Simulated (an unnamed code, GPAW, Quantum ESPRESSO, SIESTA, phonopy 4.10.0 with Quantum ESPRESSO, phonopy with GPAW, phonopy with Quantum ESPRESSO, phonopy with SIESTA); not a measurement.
# ZnO (zincite): modes at Γ in several programs

Is this structure of ZnO (zincite) stable at the zone centre, and do the programs agree?

Program: Quantum ESPRESSO 7.5. Level of theory: DFT LDA, plane waves, GBRV ultrasoft pseudopotentials (first level). Results are calculated unless marked as measured.

## (1) The structure

Symmetry: P6_3mc, No. 186, hexagonal system. The conventional cell has a = 3.249 Å, b = 3.249 Å, c = 5.206 Å, α = 90.00°, β = 90.00°, γ = 120.00°. Zn has 4 O at 1.97 to 1.98 Å nearest. Nearest to O lie 4 Zn at 1.97 to 1.98 Å. Farther neighbours and most contacts between anions are not listed.

Structure file:

```cif
data_structure
_symmetry_space_group_name_H-M 'P6_3mc'
_symmetry_Int_Tables_number 186
_cell_length_a 3.2493
_cell_length_b 3.2493
_cell_length_c 5.2057
_cell_angle_alpha 90.000
_cell_angle_beta 90.000
_cell_angle_gamma 120.000
_cell_volume 47.60
loop_
_atom_site_label
_atom_site_type_symbol
_atom_site_symmetry_multiplicity
_atom_site_Wyckoff_symbol
_atom_site_fract_x
_atom_site_fract_y
_atom_site_fract_z
_atom_site_occupancy
Zn1 Zn 2 b 0.33333 0.66667 0.50000 1
O1 O 2 b 0.66667 0.33333 0.37901 1
```

## (2) A first look

A cheap run with smearing and empty bands tells whether the crystal has a gap, which sets the smearing width and the k meshes later on.

This step: DFT LDA, scalar-relativistic, plane waves, PAW; PAW set soft_1 (unnamed code).

input.yaml

```yaml
crystal:
  lattice:
    - [3.249308, 0.0, 0.0]
    - [-1.624654, 2.8139832727, 0.0]
    - [0.0, 0.0, 5.205709]
  atoms:
    - { symbol: Zn, position: [0.3333333333, 0.6666666667, 0.5] }
    - { symbol: Zn, position: [0.6666666667, 0.3333333333, 0.0] }
    - { symbol: O, position: [0.6666666667, 0.3333333333, 0.37901] }
    - { symbol: O, position: [0.3333333333, 0.6666666667, 0.87901] }
kpoints:
  mp_grid: { grid: [6, 6, 4] }
hamiltonian:
  xc: lda
  pseudopotentials: { kind: paw, paw: { folder: soft_1 }, xc_functional: pbe }
scf:
  occupations: { method: gaussian, width: 0.1 }
output:
  forces: true
  stress: true
  eigenvalues: true
```

Run with:

```bash
$ dft run input.yaml --threads 4 --pin off --max-ram 9216MiB --backend cpu --events-out ev --progress --plain --runs-dir out
```

Numbers of over 12 decimals in the logs are rounded to 6 here.

The log of the run:

```text
Engine: dft, x86_64-unknown-linux-gnu
Pseudopotentials: kind: paw
Pseudopotential: Zn, paw, valence charge 12, recommended cutoff 420 eV (normal), soft_1/Zn.paw
Pseudopotential: O, paw, valence charge 6, recommended cutoff 420 eV (normal), soft_1/O.paw
Functional definition: SPW92
  exchange = slater_x
  correlation = pw_c
Crystal: 4 atoms, lattice volume = 47.598 Å³
Basis set: ecut = 420 eV, 941 PW (Γ)
Bands: 22, of which v1, the nominal top of the filled ones, is band 18 counted from 1 (17 counted from 0)
Symmetry: 12 space group operations
Space group: P63mc (ITA 186), of the structure as read, at distance tolerance 3.6e-5 Å
k-points: 21 of 144 (time reversal used)
Non-local potential: Zn, projectors of the file, l = 0: 2, l = 1: 2, l = 2: 3, l = 3: 1
Non-local potential: O, projectors of the file, l = 0: 2, l = 1: 2, l = 2: 1
[...]
E_smearing   = -0.000000  (= −TS)
  E_closure    = 0.000000  (closes the sum)
  Σ components = -7603.899628   (vs F -7603.899628, Δ=0.00e0)
--- Forces (eV/Å), atoms counted from 1 ---
  atom   1  Zn     0.00000000    -0.00000000    -0.05162880
  atom   2  Zn     0.00000000     0.00000000    -0.05162880
  atom   3  O      0.00000000    -0.00000000     0.05161710
  atom   4  O     -0.00000000     0.00000000     0.05161710
  max |Σ_I F_I| component: 2.34e-5 eV/Å
--- Stress (GPa, compression-positive) ---
       -7.617598       0.000000      -0.000000
        0.000000      -7.617598      -0.000000
       -0.000000      -0.000000      -5.917380
  P = ⅓ Tr σ = -7.0509 GPa (-70.509 kbar)
--- Band table (eV; the first three rows and the last of 21) ---
  k-point 0: bands = [... 14 lower, 5.9085, 6.6539, 6.7281, 6.7281, 7.4566, 11.8042, 14.8421, 19.3897]
  k-point 1: bands = [... 14 lower, 6.0307, 6.0307, 6.6103, 6.6103, 8.6020, 11.3208, 15.2872, 18.8809]
  k-point 2: bands = [... 14 lower, 6.3228, 6.3228, 6.3228, 6.3228, 10.1079, 10.1079, 16.6525, 16.6525]
  k-point 20: bands = [... 14 lower, 4.0035, 4.0035, 5.4900, 5.4900, 14.5820, 14.5820, 14.6113, 14.6113]
[key lines of the parts left out:]
SCF converged after 9 iterations
Free energy (F): -7603.899628 eV
Fermi energy:    7.096966 eV
```

Elapsed: 7 s, on 4 threads of Intel Xeon at 2.70GHz, shared host; peak memory 0.35 GiB; 2.3 s of CPU time.

Numbers from this step:

- pressure: -7.051 GPa
- volume per atom: 11.90 Å³
- gap on the k-mesh: 0.7285 eV

A gap of 0.73 eV opens on this mesh, so the crystal is taken as an insulator; the start stands at -7.1 GPa.

## (3) Relaxing the cell, Quantum ESPRESSO LDA

A level has its own equilibrium cell, which is sought here; levels that aren't relaxed below take the first one's cell. Plane waves with GBRV ultrasoft potentials: the basis doesn't move with the atoms and converges with the cutoff.

This step: DFT LDA, plane waves, GBRV ultrasoft pseudopotentials (Quantum ESPRESSO 7.5).

relax.py

```python
import os
import numpy as np
from ase.io import read, write
from ase.calculators.espresso import Espresso, EspressoProfile
from ase.constraints import FixSymmetry
from ase.optimize import BFGS
from ase.filters import FrechetCellFilter

def calculator(label):
    return Espresso(profile=EspressoProfile(command='mpirun -n 4 pw.x -nk 4', pseudo_dir=os.path.abspath('pseudo')), directory=label,
                    pseudopotentials={'Zn': 'Zn.upf', 'O': 'O.upf'}, kpts=(9, 9, 6),
                    input_data=dict(ecutwfc=61.0, ecutrho=366.0, occupations='smearing', smearing='gaussian', degauss=0.002, conv_thr=1e-10,
                                    mixing_beta=0.7, electron_maxstep=200, tprnfor=True, tstress=True, disk_io='none'))

atoms = read('POSCAR')
atoms.set_constraint(FixSymmetry(atoms, symprec=1e-3))
atoms.calc = calculator('relax')
opt = BFGS(FrechetCellFilter(atoms), trajectory='relax.traj')
if not opt.run(fmax=0.002, steps=80):
    raise RuntimeError('relaxation not converged')
print('cell', atoms.cell.cellpar().round(4), 'volume per atom', round(atoms.get_volume() / len(atoms), 4))
```

POSCAR

```
Zn O 
 1.0000000000000000
     3.2493080000000001    0.0000000000000000    0.0000000000000000
    -1.6246540000000000    2.8139832726999998    0.0000000000000000
     0.0000000000000000    0.0000000000000000    5.2057089999999997
 Zn  O  
   2   2
Direct
  0.3333333333000000  0.6666666667000000  0.5000000000000000
  0.6666666666999999  0.3333333333000000  0.0000000000000000
  0.6666666666999999  0.3333333333000000  0.3790100000000000
  0.3333333333000000  0.6666666667000000  0.8790099999999998
```

Run with:

```bash
$ python relax.py
```

The log of the run:

```text
[banners, grids, parts of the stress and lines that vanish by symmetry left out]
[clock times left out]
Step          Energy          fmax
BFGS:    0   -13431.516857        0.505194
BFGS:    1   -13431.525645        0.448754
BFGS:    2   -13431.556052        0.058522
BFGS:    3   -13431.556386        0.041274
[...]
BFGS:   10   -13431.556874        0.007273
BFGS:   11   -13431.556900        0.001099
cell [  3.1939   3.1939   5.163   90.      90.     120.    ] volume per atom 11.4028
```

Relaxation path:

```
step  energy less that of the first step (eV)  largest force (eV/Å)  volume (Å³)
   1                                   0.0000                0.0550        47.60
   2                                  -0.0088                0.0427        47.36
   3                                  -0.0392                0.0592        45.55
   4                                  -0.0395                0.0417        45.65
   5                                  -0.0397                0.0265        45.66
   6                                  -0.0398                0.0026        45.64
   7                                  -0.0398                0.0010        45.62
   8                                  -0.0398                0.0035        45.58
   9                                  -0.0398                0.0040        45.57
  10                                  -0.0400                0.0037        45.56
  11                                  -0.0400                0.0016        45.59
  12                                  -0.0400                0.0002        45.61
```

```
conventional cell, symmetrised  before  after  change
                         a (Å)   3.249  3.194  -1.7 %
                         b (Å)   3.249  3.194  -1.7 %
                         c (Å)   5.206  5.163  -0.8 %
              volume (Å³/atom)   11.90  11.40  -4.2 %
```

Final coordinates:

```cif
data_structure
_symmetry_space_group_name_H-M 'P 1'
_symmetry_Int_Tables_number 1
_cell_length_a 3.1939
_cell_length_b 3.1939
_cell_length_c 5.1630
_cell_angle_alpha 90.000
_cell_angle_beta 90.000
_cell_angle_gamma 120.000
_cell_volume 45.61
loop_
_atom_site_label
_atom_site_type_symbol
_atom_site_fract_x
_atom_site_fract_y
_atom_site_fract_z
_atom_site_occupancy
Zn1 Zn 0.33333 0.66667 0.50028 1
Zn2 Zn 0.66667 0.33333 0.00028 1
O3 O 0.66667 0.33333 0.37873 1
O4 O 0.33333 0.66667 0.87873 1
```

Numbers from this step:

```yaml
volume_per_atom: 11.40 Å³
```

The cutoff is raised for this step, since the stress converges more slowly than the forces and a low one would shrink the cell.

## (4) Displaced cells, Quantum ESPRESSO LDA (own cell)

At the zone centre all cells move alike, so single atoms of the unit cell are moved, by 0.02 Å along the few directions that symmetry leaves unlike.

forces.py

```python
import os
import numpy as np
from ase.io import read, write
from ase.calculators.espresso import Espresso, EspressoProfile
from glob import glob

def calculator(label):
    return Espresso(profile=EspressoProfile(command='mpirun -n 4 pw.x -nk 4', pseudo_dir=os.path.abspath('pseudo')), directory=label,
                    pseudopotentials={'Zn': 'Zn.upf', 'O': 'O.upf'}, kpts=(9, 9, 6),
                    input_data=dict(ecutwfc=45.0, ecutrho=270.0, occupations='smearing', smearing='gaussian', degauss=0.002, conv_thr=1e-10,
                                    mixing_beta=0.7, electron_maxstep=200, tprnfor=True, tstress=False, disk_io='none'))

forces = []
for name in sorted(glob('POSCAR-*')):
    atoms = read(name, format='vasp')
    atoms.calc = calculator(name.replace('POSCAR', 'disp'))
    forces.append(atoms.get_forces())
    print(name, 'energy', round(atoms.get_potential_energy(), 6), 'eV  largest force', round(float(abs(forces[-1]).max()), 5), 'eV/A', flush=True)
np.save('forces.npy', np.array(forces))
```

POSCAR

```
Zn O 
 1.0000000000000000
     3.1938872777001399    0.0000000000000000    0.0000000000000000
    -1.5969436138500697    2.7659875337460020    0.0000000000000000
     0.0000000000000000    0.0000000000000000    5.1629847000000000
 Zn  O  
   2   2
Direct
  0.3333333333333333  0.6666666666666666  0.5002808000000000
  0.6666666666666666  0.3333333333333333  0.0002808000000000
  0.6666666666666666  0.3333333333333333  0.3787292000000000
  0.3333333333333333  0.6666666666666666  0.8787291999999999
```

displace.py

```python
import phonopy
from phonopy.interface.calculator import read_crystal_structure, write_supercells_with_displacements

cell, info = read_crystal_structure('POSCAR', interface_mode='vasp')
ph = phonopy.Phonopy(cell, supercell_matrix=[1, 1, 1], primitive_matrix='P')
ph.generate_displacements(distance=0.02)
write_supercells_with_displacements('vasp', ph.supercell, ph.supercells_with_displacements)
ph.save('phonopy_disp.yaml')
print(len(ph.supercells_with_displacements), 'displaced supercells of', len(ph.supercell), 'atoms')
```

Run with:

```bash
$ python displace.py
$ python forces.py
```

The log of the run:

```text
POSCAR-001 energy -13431.492034 eV  largest force 0.21798 eV/A
POSCAR-002 energy -13431.492084 eV  largest force 0.20406 eV/A
POSCAR-003 energy -13431.492003 eV  largest force 0.20763 eV/A
POSCAR-004 energy -13431.491944 eV  largest force 0.22099 eV/A
```

The largest force components lie between 0.20 and 0.22 eV/Å. The forces are taken at 45 Ry, well under the cutoff of the relaxation, so they carry a larger basis error.

## (5) Force constants by phonopy, Quantum ESPRESSO LDA (own cell)

Forces over shifts give the constants, symmetry fills in the rest, and the drift of the forces is removed so that the acoustic modes vanish at Γ.

phonons.py

```python
import numpy as np
import phonopy

ph = phonopy.load('phonopy_disp.yaml', produce_fc=False, is_nac=False)
f = np.load('forces.npy')
ph.forces = f - f.mean(axis=1, keepdims=True)
ph.produce_force_constants()
ph.symmetrize_force_constants()
ph.run_qpoints([[0, 0, 0]])
print('THz', np.round(ph.qpoints.frequencies[0], 3))
ph.set_irreps([0, 0, 0], degeneracy_tolerance=0.05)
ph.show_irreps()
```

Run with:

```bash
$ python phonons.py
```

The log of the run:

```text
THz [-0.     0.     0.     2.666  2.666  7.831 11.795 12.34  12.34  13.33
 13.33  16.651]

-------------------------------
  Irreducible representations
-------------------------------
q-point: [0. 0. 0.]
Point group: 6mm
Point group at q-point: 6mm

Original rotation matrices:

     1         2         3         4         5         6
 --------  --------  --------  --------  --------  --------
  1  0  0   1 -1  0   0 -1  0  -1  0  0  -1  1  0   0  1  0
  0  1  0   1  0  0   1 -1  0   0 -1  0  -1  0  0  -1  1  0
  0  0  1   0  0  1   0  0  1   0  0  1   0  0  1   0  0  1

     7         8         9        10        11        12
 --------  --------  --------  --------  --------  --------
  0  1  0   1  0  0   1 -1  0   0 -1  0  -1  0  0  -1  1  0
  1  0  0   1 -1  0   0 -1  0  -1  0  0  -1  1  0   0  1  0
  0  0  1   0  0  1   0  0  1   0  0  1   0  0  1   0  0  1

Transformation matrix:

 1.000 -0.000  0.000
 0.000  1.000  0.000
 0.000  0.000  1.000

Rotation matrices after transformation matrix:

     E        C6        C3        C2        C3        C6
 --------  --------  --------  --------  --------  --------
  1  0  0   1 -1  0   0 -1  0  -1  0  0  -1  1  0   0  1  0
  0  1  0   1  0  0   1 -1  0   0 -1  0  -1  0  0  -1  1  0
  0  0  1   0  0  1   0  0  1   0  0  1   0  0  1   0  0  1

    sgd       sgv       sgd       sgv       sgd       sgv
 --------  --------  --------  --------  --------  --------
  0  1  0   1  0  0   1 -1  0   0 -1  0  -1  0  0  -1  1  0
  1  0  0   1 -1  0   0 -1  0  -1  0  0  -1  1  0   0  1  0
  0  0  1   0  0  1   0  0  1   0  0  1   0  0  1   0  0  1

Character table:

  1 (  -0.000): Not found. Try adjusting tolerance value in IRREPS.
    ( 3,   0.0) ( 2,   0.0) ( 0,   0.0) ( 1, 180.0) ( 0,   0.0) ( 2,   0.0)
    ( 1,   0.0) ( 1,   0.0) ( 1,   0.0) ( 1,   0.0) ( 1,   0.0) ( 1,   0.0)

  4 (   2.666): E2
    ( 2,   0.0) ( 1, 180.0) ( 1, 180.0) ( 2,   0.0) ( 1, 180.0) ( 1, 180.0)
    ( 0,   0.0) ( 0,   0.0) ( 0,   0.0) ( 0,   0.0) ( 0,   0.0) ( 0,   0.0)

  6 (   7.831): B1
    ( 1,   0.0) ( 1, 180.0) ( 1,   0.0) ( 1, 180.0) ( 1,   0.0) ( 1, 180.0)
    ( 1, 180.0) ( 1,   0.0) ( 1, 180.0) ( 1,   0.0) ( 1, 180.0) ( 1,   0.0)

  7 (  11.795): A1
    ( 1,   0.0) ( 1,   0.0) ( 1,   0.0) ( 1,   0.0) ( 1,   0.0) ( 1,   0.0)
    ( 1,   0.0) ( 1,   0.0) ( 1,   0.0) ( 1,   0.0) ( 1,   0.0) ( 1,   0.0)

  8 (  12.340): E1
    ( 2,   0.0) ( 1,   0.0) ( 1, 180.0) ( 2, 180.0) ( 1, 180.0) ( 1,   0.0)
    ( 0,   0.0) ( 0,   0.0) ( 0,   0.0) ( 0,   0.0) ( 0,   0.0) ( 0,   0.0)

 10 (  13.330): E2
    ( 2,   0.0) ( 1, 180.0) ( 1, 180.0) ( 2,   0.0) ( 1, 180.0) ( 1, 180.0)
    ( 0,   0.0) ( 0,   0.0) ( 0,   0.0) ( 0,   0.0) ( 0,   0.0) ( 0,   0.0)

 12 (  16.651): B1
    ( 1,   0.0) ( 1, 180.0) ( 1,   0.0) ( 1, 180.0) ( 1,   0.0) ( 1, 180.0)
    ( 1, 180.0) ( 1,   0.0) ( 1, 180.0) ( 1,   0.0) ( 1, 180.0) ( 1,   0.0)
```

Numbers from this step:

```
highest optical zone-centre mode (no LO-TO term) : 555.4 cm⁻¹
lowest optical zone-centre mode                  : 88.91 cm⁻¹
```

No LO-TO term; unit eigenvectors of the mass-weighted matrix. Modes at Γ, with each element's share of the kinetic energy:

```csv
mode,frequency (cm⁻¹),Zn %,O %
1,0.0,80,20
2,0.0,80,20
3,0.0,80,20
4,88.9,85,15
5,88.9,85,15
6,261.2,98,2
7,393.4,20,80
8,411.6,20,80
9,411.6,20,80
10,444.6,15,85
11,444.6,15,85
12,555.4,2,98
```

Displacements in mode 4 (88.9 cm⁻¹), the largest set to 1:
```
Zn1 -0.27 -1.00  0.00
Zn2  0.27  1.00  0.00
O3  -0.23 -0.84  0.00
O4   0.23  0.84  0.00
```

Displacements in mode 10 (444.6 cm⁻¹), the largest set to 1:
```
Zn1 -0.06 -0.21  0.00
Zn2  0.06  0.21  0.00
O3   0.27  1.00  0.00
O4  -0.27 -1.00  0.00
```

The lowest optical mode at Γ lies at 89 cm⁻¹.

## (6) Relaxing the cell, GPAW LDA

A level has its own equilibrium cell, which is sought here; levels that aren't relaxed below take the first one's cell. Plane waves don't move with the atoms and converge with the cutoff; the PAW setups add fixed atomic parts.

This step: DFT LDA, scalar-relativistic, plane waves, GPAW PAW setups (GPAW 26.7.0).

relax.py

```python
import os
import numpy as np
from ase.io import read, write
from gpaw import GPAW, PW, FermiDirac
from ase.constraints import FixSymmetry
from ase.optimize import BFGS
from ase.filters import FrechetCellFilter

def calculator(label):
    return GPAW(mode=PW(850), xc='LDA', kpts={'size': (9, 9, 6), 'gamma': True}, occupations=FermiDirac(0.01),
                convergence={'forces': 1e-4, 'density': 1e-7}, maxiter=200, txt=label + '.txt')

atoms = read('POSCAR')
atoms.set_constraint(FixSymmetry(atoms, symprec=1e-3))
atoms.calc = calculator('relax')
opt = BFGS(FrechetCellFilter(atoms), trajectory='relax.traj')
if not opt.run(fmax=0.002, steps=80):
    raise RuntimeError('relaxation not converged')
print('cell', atoms.cell.cellpar().round(4), 'volume per atom', round(atoms.get_volume() / len(atoms), 4))
```

POSCAR is that of step 4.

Run with:

```bash
$ mpirun -n 4 gpaw python relax.py
```

The log of the run:

```text
[clock times left out]
Step          Energy          fmax
BFGS:    0      -21.943546        0.171777
BFGS:    1      -21.944686        0.151685
BFGS:    2      -21.948590        0.004503
BFGS:    3      -21.948595        0.002207
BFGS:    4      -21.948595        0.001788
cell [  3.1775   3.1775   5.1376  90.      90.     120.    ] volume per atom 11.2307
cell [  3.1775   3.1775   5.1376  90.      90.     120.    ] volume per atom 11.2307
cell [  3.1775   3.1775   5.1376  90.      90.     120.    ] volume per atom 11.2307
cell [  3.1775   3.1775   5.1376  90.      90.     120.    ] volume per atom 11.2307
```

Relaxation path:

```
step  energy less that of the first step (eV)  largest force (eV/Å)  volume (Å³)
   1                                   0.0000                0.0005        45.61
   2                                  -0.0011                0.0002        45.53
   3                                  -0.0050                0.0028        44.91
   4                                  -0.0050                0.0023        44.92
   5                                  -0.0050                0.0019        44.92
```

| conventional cell, symmetrised | before | after | change |
| --- | --- | --- | --- |
| a (Å) | 3.194 | 3.178 | -0.5 % |
| b (Å) | 3.194 | 3.178 | -0.5 % |
| c (Å) | 5.163 | 5.138 | -0.5 % |
| volume (Å³/atom) | 11.40 | 11.23 | -1.5 % |

Final coordinates:

```xyz
4
Lattice="3.1775 0.0000 0.0000 -1.5888 2.7518 0.0000 0.0000 0.0000 5.1376" Properties=species:S:1:pos:R:3 pbc="T T T"
Zn    0.0000    1.8345    2.5703
Zn    1.5888    0.9173    0.0015
O     1.5888    0.9173    1.9457
O     0.0000    1.8345    4.5145
```

Worked out from the results:

| Quantity | Value |
| --- | --- |
| volume per atom | 11.23 Å³ |

Its volume is 1.5 % below that of the first level. The cutoff is raised for this step, since the stress converges more slowly than the forces and a low one would shrink the cell.

## (7) Forces on displaced atoms, GPAW LDA (own cell)

forces.py

```python
import os
import numpy as np
from ase.io import read, write
from gpaw import GPAW, PW, FermiDirac
from glob import glob
from ase.parallel import parprint, world

def calculator(label):
    return GPAW(mode=PW(650), xc='LDA', kpts={'size': (9, 9, 6), 'gamma': True}, occupations=FermiDirac(0.01),
                convergence={'forces': 1e-4, 'density': 1e-7}, maxiter=200, txt=label + '.txt')

forces = []
for name in sorted(glob('POSCAR-*')):
    atoms = read(name, format='vasp')
    atoms.calc = calculator(name.replace('POSCAR', 'disp'))
    forces.append(atoms.get_forces())
    parprint(name, 'energy', round(atoms.get_potential_energy(), 6), 'eV  largest force', round(float(abs(forces[-1]).max()), 5), 'eV/A', flush=True)
if world.rank == 0:
    np.save('forces.npy', np.array(forces))
```

POSCAR

```
Zn O 
 1.0000000000000000
     3.1775214268648617    0.0000000000000000    0.0000000000000000
    -1.5887607134324309    2.7518142767343474    0.0000000000000000
     0.0000000000000000    0.0000000000000000    5.1375773000000002
 Zn  O  
   2   2
Direct
  0.3333333333333334  0.6666666666666667  0.5002965000000000
  0.6666666666666665  0.3333333333333334  0.0002965000000001
  0.6666666666666665  0.3333333333333334  0.3787135000000000
  0.3333333333333334  0.6666666666666667  0.8787134999999999
```

displace.py is that of step 4.

Run with:

```bash
$ python displace.py
$ mpirun -n 4 gpaw python forces.py
```

The log of the run:

```text
POSCAR-001 energy -21.877176 eV  largest force 0.21343 eV/A
POSCAR-002 energy -21.877162 eV  largest force 0.20394 eV/A
POSCAR-003 energy -21.877083 eV  largest force 0.20865 eV/A
POSCAR-004 energy -21.8771 eV  largest force 0.21795 eV/A
```

Worked out from the results:

```
net force left over, by displaced cell : 1.10e-4, 1.00e-4, 1.10e-4, 9.00e-5 eV/Å
```

The largest force components lie between 0.20 and 0.22 eV/Å. The forces are taken at 650 eV, well under the cutoff of the relaxation, so they carry a larger basis error.

(Continued in part 2 of 2.)

[Host names and launcher messages were left out of these logs when they were recorded.]

[Logs are printed without paths, hosts, clocks, repeated set-up lines and the standing remarks that a program may print on its own settings, such as how far it seeks lower states.]

[Hosts, paths, dates, database ids (printed as entryN), source tags and the programs' standing remarks are cut or masked in the printed files.]
